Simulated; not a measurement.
## RbFeF4: the g tensor from first principles

Aim: the g tensor that the resonance of RbFeF4 should show and the anisotropy of its spins, with the hyperfine coupling at the magnetic ion.

Calculated with an electronic-structure code; DFT, PBE+U, plane-wave PAW, PAW set soft_2, collinear spin, scalar-relativistic.

In doubt: on Fe and Co compounds r2SCAN can change the orbital order between nearby geometries, unless the shell is half filled (in some of the runs), which bears on forces and vibrations.

### 1. The structure

It takes space group P4/mmm (No. 123, tetragonal). Conventional cell: a = 3.894 Å, b = 3.894 Å, c = 6.378 Å, α = 90.00°, β = 90.00°, γ = 90.00°. Nearest to Rb lie 8 F at 3.05 Å. Fe has 6 F at 1.89 to 1.95 Å nearest. F has 2 Fe at 1.95 Å nearest. Nearest to F lie 1 Fe at 1.89 Å and 4 Rb at 3.05 Å. Farther neighbours and most contacts between anions are not listed.

The structure is a relaxed one from the Materials Project, so its cell can be off by a few per cent.

The primitive cell that is run holds one Fe ion, whose images are parallel to it.

### 2. Ground state and spin-orbit pass

One collinear run gives the spin density, also at the nuclei; a second pass then couples the two spin channels by spin-orbit coupling for several directions of the moment, which gives orbital moments and direction energies. U = 4 eV on Fe is meant to offset the tendency of semilocal functionals to spread the spin.

input.yaml reads:

```yaml
crystal:
  lattice:
    - [3.894064785, 0.0, 0.0]
    - [0.0, 3.894064785, 0.0]
    - [0.0, 0.0, 6.37808434]
  atoms:
    - { symbol: Rb, position: [0.0, 0.0, 0.0] }
    - { symbol: Fe, position: [0.5, 0.5, 0.5], spin: 5.0 }
    - { symbol: F, position: [0.0, 0.5, 0.5] }
    - { symbol: F, position: [0.5, 0.0, 0.5] }
    - { symbol: F, position: [0.5, 0.5, 0.20405188] }
    - { symbol: F, position: [0.5, 0.5, 0.79594812] }
magnetization:
  spin_polarized: true
kpoints:
  mp_grid: { grid: [5, 5, 3] }
scf:
  lower_state_search: "off"
  occupations: { method: fermi_dirac, width: 0.01 }
hamiltonian:
  xc: pbe
  hubbard: [{ species: Fe, l: d, u_eff: 4 }]
output:
  efg: { contact_densities: true, quadrupole_moments_barn: { Rb: 0.1335 } }
  forces: true
  eigenstates:
    nscf_kmesh: { grid: [5, 5, 3] }
    top_band: c52
    magnetocrystalline_anisotropy:
      directions:
# [... lines on directions and stored grids left out ...]
```

Command:

```sh
$ dft run input.yaml --threads 2 --pin off --max-ram 5120MiB --backend cpu --events-out ev --progress --plain --runs-dir out
```

Numbers of over 12 decimals in the logs are rounded to 6 here.

What it wrote:

```text
[...]
Rb: output.efg is read without spin–orbit coupling, which moves field gradients at and beside such atoms by some per cent and up to a factor of two; PAW files take it under magnetization.noncollinear and magnetization.spin_orbit
Engine: dft, aarch64-unknown-linux-gnu
Pseudopotentials: kind: paw
Pseudopotential: Rb, paw, valence charge 9, recommended cutoff 420 eV (normal), Rb.paw
Pseudopotential: Fe, paw, valence charge 16, recommended cutoff 420 eV (normal), Fe.paw
Pseudopotential: F, paw, valence charge 7, recommended cutoff 420 eV (normal), F.paw
Functional definition: PBE
  parameter kappa = 0.804
  parameter beta = 0.066725
  exchange = pbe_x(kappa = kappa, mu = beta*pi^2/3)
  correlation = pbe_c(beta = beta)
Crystal: 6 atoms, lattice volume = 96.716 Å³
Basis set: ecut = 420 eV, 1893 PW (Γ), exchange–correlation on 54×54×90 points (8 copies of the dense FFT grid, shifted against one another)
Bands: 35, of which v1, the nominal top of the filled ones, is band 27 counted from 1 (26 counted from 0)
Symmetry: 16 space group operations
Space group: P4/mmm (ITA 123), of the structure as read, at distance tolerance 4.6e-5 Å
Magnetic group: BNS 123.339 (UNI 999), of the structure as read, at distance tolerance 4.6e-5 Å
k-points: 12 of 75
Non-local potential: Rb, projectors of the file, l = 0: 3, l = 1: 2, l = 2: 2
Non-local potential: Fe, projectors of the file, l = 0: 3, l = 1: 2, l = 2: 3, l = 3: 1
Non-local potential: F, projectors of the file, l = 0: 2, l = 1: 2, l = 2: 1
PAW form: soft (Blöchl's): semilocal exchange-correlation on the pseudo side does not see the compensation charge
PAW one-centre angular grid: Rb, 110 points (default); XC on 64 Gauss nodes
PAW one-centre angular grid: Fe, 590 points (default); XC on 64 Gauss nodes
PAW one-centre angular grid: F, 110 points (default); XC on 64 Gauss nodes
Initial density: superposition of atomic densities (chi_scale 0.1, normalization cell, long waves kept (reshape's long-wave potential 0.15 eV rms))
Starting moments: Σ|m| = 5 μB on 1 of 6 sites
Initial wavefunctions: pseudopotential atomic-orbital guess
Functional: x = pbe(κ = 0.804, μ = 0.219515), c = pbe(β = 0.066725)
SCF iter   1: F=—  HF=-10991.536285 eV  |F-HF|=—  |Δ(HF+E_count)|=         —  Δρ=3.31e-1 (↑9.95e-2 ↓3.31e-1)  dr2=1.44e2  dr2_m=1.76e1  M=2.067 μB ∫|m|=2.117 μB  β_m=0.30  ethr=3.10e-3  ⟨swp⟩=8.2  Hψ=3841  notcnv=0
preconditioner: auto → Kerker (q_TF=auto, 2.468 Å⁻¹)  [metal: Δε(μ)=0.013 eV  Ē_g=13.104 eV  σ=0.010 eV  W_gap=0.30  n_scr=20 (ndim 8)  ℏωp=24.8 eV  f_vac=0.069  D(μ)=10.09/eV (n_scr^D=132)]
spin=Collinear: Kerker preconditioning applied to the charge; magnetization (m = ρ↑ − ρ↓) channel mixes plain (no charge-response kernel on spin).
SCF iter   2: F=—  HF=-10986.199645 eV  |F-HF|=—  |Δ(HF+E_count)|=    5.34e0  Δρ=9.79e-2 (↑5.20e-2 ↓9.79e-2)  dr2=1.28e1  dr2_m=1.34e0  M=5.000 μB ∫|m|=5.002 μB  β_m=1.00  ethr=3.10e-3  ⟨swp⟩=4.0  Hψ=2364  notcnv=0  defer=51
preconditioner: auto → Resta (q_TF=auto, 2.468 Å⁻¹)  ε∞=3.8  [insulator: Δε(μ)=2.009 eV  Ē_g=14.722 eV  σ=0.010 eV  W_gap=1.00  n_scr=20 (ndim 8)  ℏωp=24.8 eV  f_vac=0.063  D(μ)=0.00/eV (n_scr^D=0)  ε∞_Penn≈3.8]
spin=Collinear: Resta preconditioning applied to the charge; magnetization (m = ρ↑ − ρ↓) channel mixes plain (no charge-response kernel on spin).
SCF iter   3: F=—  HF=-10983.710790 eV  |F-HF|=—  |Δ(HF+E_count)|=    2.49e0  Δρ=4.14e-2 (↑3.65e-2 ↓4.14e-2)  dr2=5.26e0  dr2_m=1.83e-2  M=5.000 μB ∫|m|=5.006 μB  β_m=1.00  ethr=3.10e-3  ⟨swp⟩=3.1  Hψ=1917  notcnv=0  defer=64
SCF iter   4: F=—  HF=-10983.252145 eV  |F-HF|=—  |Δ(HF+E_count)|=   4.59e-1  Δρ=2.59e-2 (↑1.62e-2 ↓2.59e-2)  dr2=1.04e0  dr2_m=7.59e-2  M=5.000 μB ∫|m|=5.002 μB  β_m=0.30  ethr=3.10e-3  ⟨swp⟩=3.5  Hψ=2069  notcnv=0  defer=91
Mixer restart at iter 4: flushing history
spin-set hold released at iteration 4 (site moments contracting): the magnetisation degrees of freedom join the quasi-Newton model from the next iteration; the mixer history was flushed
SCF iter   5: F=—  HF=-10983.160245 eV  |F-HF|=—  |Δ(HF+E_count)|=   9.19e-2  Δρ=6.79e-3 (↑6.79e-3 ↓6.38e-3)  dr2=2.77e-1  dr2_m=1.14e-2  M=5.000 μB ∫|m|=5.007 μB  β_m=0.38  ethr=1.95e-3  ⟨swp⟩=2.6  Hψ=1624  notcnv=0  defer=91
SCF iter   6: F=—  HF=-10983.260122 eV  |F-HF|=—  |Δ(HF+E_count)|=   9.99e-2  Δρ=4.60e-3 (↑4.50e-3 ↓4.60e-3)  dr2=1.55e-1  dr2_m=4.86e-3  M=5.000 μB ∫|m|=5.008 μB  β_m=0.69  ethr=5.22e-4  ⟨swp⟩=2.2  Hψ=1044  notcnv=0  defer=91
SCF iter   7: F=—  HF=-10983.287063 eV  |F-HF|=—  |Δ(HF+E_count)|=   2.69e-2  Δρ=1.85e-3 (↑1.85e-3 ↓1.67e-3)  dr2=1.41e-2  dr2_m=3.41e-4  M=5.000 μB ∫|m|=5.012 μB  β_m=0.81  ethr=2.93e-4  ⟨swp⟩=2.9  Hψ=1573  notcnv=0  defer=94
SCF iter   8: F=—  HF=-10983.286651 eV  |F-HF|=—  |Δ(HF+E_count)|=   4.13e-4  Δρ=2.32e-3 (↑1.18e-3 ↓2.32e-3)  dr2=8.60e-3  dr2_m=4.54e-4  M=5.000 μB ∫|m|=5.012 μB  β_m=0.77  ethr=2.66e-5  ⟨swp⟩=2.6  Hψ=1648  notcnv=0  defer=93
SCF iter   9: F=—  HF=-10983.284986 eV  |F-HF|=—  |Δ(HF+E_count)|=   1.66e-3  Δρ=3.47e-4 (↑3.31e-4 ↓3.47e-4)  dr2=2.98e-4  dr2_m=2.31e-5  M=5.000 μB ∫|m|=5.013 μB  β_m=0.80  ethr=1.62e-5  ⟨swp⟩=2.5  Hψ=1369  notcnv=0  defer=93
SCF iter  10: F=—  HF=-10983.284999 eV  |F-HF|=—  |Δ(HF+E_count)|=   1.29e-5  Δρ=1.59e-4 (↑8.97e-5 ↓1.59e-4)  dr2=4.37e-5  dr2_m=2.01e-6  M=5.000 μB ∫|m|=5.013 μB  β_m=0.83  ethr=5.63e-7  ⟨swp⟩=2.0  Hψ=1371  notcnv=0  defer=93
SCF iter  11: F=—  HF=-10983.285006 eV  |F-HF|=—  |Δ(HF+E_count)|=   7.06e-6  Δρ=7.83e-5 (↑6.41e-5 ↓7.83e-5)  dr2=1.13e-5  dr2_m=8.96e-7  M=5.000 μB ∫|m|=5.013 μB  β_m=0.88  ethr=8.25e-8  ⟨swp⟩=2.0  Hψ=1286  notcnv=0  defer=93
SCF iter  12: F=—  HF=-10983.285007 eV  |F-HF|=—  |Δ(HF+E_count)|=   1.14e-6  Δρ=1.76e-5 (↑1.15e-5 ↓1.76e-5)  dr2=5.97e-7  dr2_m=3.69e-8  M=5.000 μB ∫|m|=5.013 μB  β_m=0.94  ethr=2.14e-8  ⟨swp⟩=2.0  Hψ=1420  notcnv=0  defer=93
SCF iter  13: F=—  HF=-10983.285008 eV  |F-HF|=—  |Δ(HF+E_count)|=   3.29e-7  Δρ=6.98e-6 (↑4.66e-6 ↓6.98e-6)  dr2=1.05e-7  dr2_m=2.37e-9  M=5.000 μB ∫|m|=5.013 μB  β_m=0.97  ethr=1.13e-9  ⟨swp⟩=2.0  Hψ=1262  notcnv=0  defer=93
SCF iter  14: F=-10983.285008 eV  HF=-10983.285008 eV  |F-HF|=2.07e-8  |Δ(HF+E_count)|=   2.61e-8  Δρ=3.59e-6 (↑2.55e-6 ↓3.59e-6)  dr2=2.65e-8  dr2_m=4.68e-10  M=5.000 μB ∫|m|=5.013 μB  ethr=1.89e-10  ⟨swp⟩=15.8  Hψ=6364  notcnv=0
SCF 1 converged in 14 iterations: F = -10983.285008 eV  dr2 = 2.65e-8
  greatest PAW one-centre occupation: 1.002 electrons in one spin orbital (limit 2), on the Fe atom at site 1 (counted from 0), in its partial waves of l = 1
NSCF: frozen V_eff on 12 k-points
Magnetocrystalline anisotropy: 0 of 12 k-points coupled
Magnetocrystalline anisotropy: 12 of 12 k-points coupled
SCF converged after 14 iterations
Magnetization: 5.0000 μB (29.0000 up, 24.0000 down)
Absolute magnetization: 5.0130 μB (∫|ρ↑−ρ↓|, with the PAW one-centre terms)
Spin contamination: 0.0025 ħ² per cell (⟨S²⟩ above its minimum at these occupations)
Per-site moments (μB) at R_I (Å): [(0.00161491, 1.256309), (3.994944, 0.778628), (0.143651, 0.803151), (0.143651, 0.803151), (0.123250, 0.778628), (0.123250, 0.778628)]
Free energy (F): -10983.285008 eV
Harris-Foulkes:  -10983.285008 eV  (|F-HF|=2.07e-8)
Internal energy: -10983.285008 eV  (E = F + TS)
E sigma→0 (E₀):  -10983.285008 eV
Fermi energy:    4.237365 eV
[...]
--- Forces (eV/Å), atoms counted from 1 ---
  atom   1  Rb    -0.00000000    -0.00000000     0.00000000
  atom   2  Fe     0.00000000    -0.00000000     0.00000000
  atom   3  F      0.00000000     0.00000000     0.00000000
  atom   4  F      0.00000000     0.00000000     0.00000000
  atom   5  F      0.00000000     0.00000000    -0.32183623
  atom   6  F      0.00000000     0.00000000     0.32183623
  max |Σ_I F_I| component: 9.21e-29 eV/Å
--- PAW observables at the nuclei: V_zz in 10²¹ V/m², potentials from the cell's mean, atoms counted from 1 ---
  atom   1  Rb V_zz =    +1.578938   η = 0.0000   by run symmetry: allowed   C_q = +5.0968 MHz
            electrostatic potential = -5304.644710 V   contact ρ = 361967.894914 e/Å³   contact ρ_s (e/Å³): all electrons +0.057420, valence +0.057248
  atom   2  Fe V_zz =    -7.079857   η = 0.0000   by run symmetry: allowed
            electrostatic potential = -3196.455740 V   contact ρ = 100569.046591 e/Å³   contact ρ_s (e/Å³): all electrons -3.769791, valence +7.028011
  atom   3  F  V_zz =   +10.907902   η = 0.0607   by run symmetry: allowed
            electrostatic potential = -735.948619 V   contact ρ = 3126.773417 e/Å³   contact ρ_s (e/Å³): all electrons +1.294351, valence +1.601671
  atom   4  F  V_zz =   +10.907902   η = 0.0607   by run symmetry: allowed
            electrostatic potential = -735.948619 V   contact ρ = 3126.773417 e/Å³   contact ρ_s (e/Å³): all electrons +1.294351, valence +1.601671
  atom   5  F  V_zz =    +5.434708   η = 0.0000   by run symmetry: allowed
            electrostatic potential = -736.754089 V   contact ρ = 3127.577529 e/Å³   contact ρ_s (e/Å³): all electrons +0.446539, valence +0.685467
  atom   6  F  V_zz =    +5.434708   η = 0.0000   by run symmetry: allowed
            electrostatic potential = -736.754089 V   contact ρ = 3127.577529 e/Å³   contact ρ_s (e/Å³): all electrons +0.446539, valence +0.685467
--- Band table (eV; the first three rows and the last of 24) ---
[...]
Occupation matrices written to <dir>
```

It took 42 s on 2 threads of Arm Neoverse V2, shared host; peak memory 0.47 GiB; 83 s of CPU time.

The cell carries 5.00 μB, S = 5/2 on each ion. Fe (atom 2) has 6 F at 1.89 to 1.95 Å round it and 3.99 μB in its sphere.

Energies and orbital moments by direction:

| direction | energy (meV) | orbital moment (μB) | on atom 2 (μB) |
| --- | --- | --- | --- |
| [1 0 0] | 0.0000 | 0.0166 | 0.0123 |
| [0 1 0] | 0.0000 | 0.0166 | 0.0123 |
| [0 0 1] | -0.1825 | 0.0106 | 0.0078 |
| [1 1 0] | -0.0009 | 0.0166 | 0.0123 |
| [1 0 1] | -0.0931 | 0.0136 | 0.0100 |
| [0 1 1] | -0.0931 | 0.0136 | 0.0100 |
| [1 1 1] | -0.0628 | 0.0146 | 0.0108 |

With g(n) = 2.0023 + L(n)/S, L and S summed over the cell's ions (S = 5/2), fitted to a symmetric tensor and averaged over the point group, the principal values are:

| g | axis x | axis y | axis z |
| --- | --- | --- | --- |
| 2.0066 | 0.00 | 0.00 | 1.00 |
| 2.0090 | 0.00 | 1.00 | 0.00 |
| 2.0090 | 1.00 | 0.00 | 0.00 |

The direction energies per ion, fitted to a tensor and divided by S(S − 1/2), give D = -0.294 cm⁻¹ (-8.83 GHz).

Contact couplings, A_iso = (4μ₀/3h) μB g_N μN ρ_s(0)/2S, with the ion's S:

| atom | nucleus | atoms with this value | A_iso (MHz) |
| --- | --- | --- | --- |
| 3 | ¹⁹F | 2 | 161.2 |
| 5 | ¹⁹F | 2 | 55.6 |
| 2 | ⁵⁷Fe | 1 | -16.2 |
| 1 | ⁸⁷Rb | 1 | 2.5 |

The ion's own value rests on core polarisation and comes out too small in this program at this level.

### 3. The ladder

No level is known beforehand to be right for these quantities, so the functional, U, numerical settings and the positions are varied. All functionals run on PAW datasets made for PBE.

Times are on 2 threads of Arm Neoverse V2, shared host.

| run | mesh | time | moment (μB) | g₁ | g₂ | g₃ | D (MHz) | A_iso ⁵⁷Fe (MHz) | A_iso ¹⁹F (MHz) |
| --- | --- | --- | --- | --- | --- | --- | --- | --- | --- |
| PBE+U Fe 4 eV | 5×5×3 | 42 s | 5.00 | 2.0066 | 2.0090 | 2.0090 | -8826 | -16.2 | 161.2 |
| PBE | 5×5×3 | 42 s | 5.00 | 2.0085 | 2.0097 | 2.0097 | -20388 | -15.9 | 179.6 |
| r2SCAN | 5×5×3 | 27 s | 5.00 | 2.0055 | 2.0073 | 2.0073 | 1876 | -13.5 | 191.2 |
| PBE+U Fe 4 eV, relaxed positions | 5×5×3 | 43 s | 5.00 | 2.0065 | 2.0092 | 2.0092 | -6366 | -16.4 | 160.0 |
| PBE+U Fe 4 eV, smearing 0.05 eV | 5×5×3 | 48 s | 5.00 | 2.0066 | 2.0090 | 2.0090 | -8826 | -16.2 | 161.2 |
| PBEsol+U Fe 4 eV | 5×5×3 | 48 s | 5.00 | 2.0065 | 2.0089 | 2.0089 | -7318 | -16.8 | 156.5 |

### 4. Outcome

| Item | Value |
| --- | --- |
| spin | S = 5/2 on Fe (as for Fe³⁺ high-spin d⁵), 6 F at 1.89 to 1.95 Å |
| g | ⊥ 2.0090, ∥ 2.0066 |
| D | -0.294 cm⁻¹ (-8.83 GHz) |
| A_iso on F, atom 3 | 161.2 MHz (¹⁹F) |
| A_iso on F, atom 5 | 55.6 MHz (¹⁹F) |
| A_iso on Fe, atom 2 | -16.2 MHz (⁵⁷Fe) |
| A_iso on Rb, atom 1 | 2.5 MHz (⁸⁷Rb), unsettled: 1.5 to 2.9 over the runs |

**Reading.** As a paramagnet of local spins, RbFeF4 has S = 5/2 on each ion and g = ⊥ 2.0090, ∥ 2.0066, with D = -0.294 cm⁻¹ (-8.83 GHz) (PBE+U Fe 4 eV); the run puts the contact coupling on Fe at -16 MHz. The shift from the free-electron value is small, as for a half-filled shell without orbital momentum. The mean g shift is +0.007 at U = 0 eV and +0.006 at U = 4 eV. The run with smearing 0.05 eV moves g by less than 0.0001. Over the levels the principal g values move by up to 0.0029. Over the levels whose D holds up it spans -0.68 cm⁻¹ (-20.4 GHz) to +0.0626 cm⁻¹ (+1.88 GHz). Relaxing the positions moves the mean g by +0.0001 and D from -8826 to -6366 MHz. Orbital moments are counted in the atomic spheres alone. The contact coupling of a d ion comes from core polarisation, which the runs underestimate, at times by more than half, by the functional and perhaps by the program's treatment of the core; the orbital part of the hyperfine coupling isn't included. The parallel pattern is a device, not a claim about the crystal's order. In it the couplings also hold the fields sent by neighbouring ions, which cancel in part in other patterns, so they aren't those of a dilute ion. In a concentrated magnet the direction energies also hold anisotropic exchange, and the dipolar anisotropy, which can be as large as this, is left out, so the crystal's easy axis can differ.

[Logs are printed without paths, hosts, clocks, repeated set-up lines and the standing remarks that a program may print on its own settings, such as how far it seeks lower states.]

[Hosts, paths, dates, database ids (printed as entryN), source tags and the programs' standing remarks are cut or masked in the printed files.]

[A later check with an all-electron program, on Mn²⁺ in one crystal, gave about the same coupling, so for Mn the shortfall against experiment is probably not the program's treatment of the core; other ions were not checked so.]
